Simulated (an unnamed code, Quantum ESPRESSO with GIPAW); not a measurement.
# AlPO4: reducing one 17O shielding tensor by hand

A GIPAW calculation (PBEsol, plane-wave PAW, Quantum ESPRESSO with GIPAW in a patched development version; no macroscopic shape term) gives this shielding tensor, in ppm and Cartesian axes, for one O site of AlPO4 (atom 7; bridging Al-O-P, 154°; site symmetry 1):

```
    181.96       29.56       28.31
     31.67      192.67       34.80
     29.62       33.98      187.17
```

The cell is the P6_422 form of a database entry, atoms relaxed, static and at 0 K.

**Task.** Find the isotropic shielding, the principal values, span and skew, and the reduced anisotropy and asymmetry.

1. The isotropic value is a third of the trace: (181.96 + 192.67 + 187.17) / 3 = 187.3 ppm.

2. Line positions depend to first order on the symmetric part alone, (σ + σᵀ)/2. The antisymmetric part, at most 1.1 ppm here, drops out. Less the isotropic value, the symmetric part is

```
     -5.31       30.62       28.96
     30.62        5.40       34.39
     28.96       34.39       -0.10
```

3. For this traceless matrix D, let p = tr(D²)/6 = 995.9 and q = det(D)/2 = 31414. With φ = arccos(q / p^(3/2)) / 3 = 0.55°, the eigenvalues are 2√p cos(φ + 120°·m): 63.1, -31.0 and -32.1. So σ11 = 155.2, σ22 = 156.2 and σ33 = 250.4 ppm.

4. Span Ω = σ33 − σ11 = 95.2 ppm. Skew κ = 3(σ_iso − σ22)/Ω = 0.98.

5. In the Haeberlen order, zz is the value farthest from σ_iso (250.4), yy the nearest (156.2). The reduced anisotropy is σ_zz − σ_iso = 63.1 ppm and η = (σ_yy − σ_xx)/(σ_zz − σ_iso) = 0.02.

6. From the shielding alone, a static powder pattern of a rigid site is 95.2 ppm wide, with its peak 94.1 ppm from the most shielded edge; the quadrupolar coupling of this nucleus reshapes it and can swamp it.

Wall times in the study that this comes from, which may hold more runs than are used here (PBEsol, AlPO4, 18 atoms, k-mesh 3×3×2, cutoff 55 Ry), all on 4 MPI ranks of Arm Neoverse V1, shared host:

| program | run | wall time |
| --- | --- | --- |
| Quantum ESPRESSO's pw.x | SCF | 4.6 min |
| Quantum ESPRESSO's gipaw.x | NMR shieldings | 15 min |

Each time is that of one step. Some steps read the files of earlier runs, which need not all be listed here.

[Banner, clock, file and message-heading lines were taken out of the pw.x and gipaw.x logs.]

[Logs are printed without paths, hosts, clocks, repeated set-up lines and the standing remarks that a program may print on its own settings, such as how far it seeks lower states.]

[Hosts, paths, dates, database ids (printed as entryN), source tags and the programs' standing remarks are cut or masked in the printed files.]

[This study's Quantum ESPRESSO runs used a patched development version (8.0dev).]
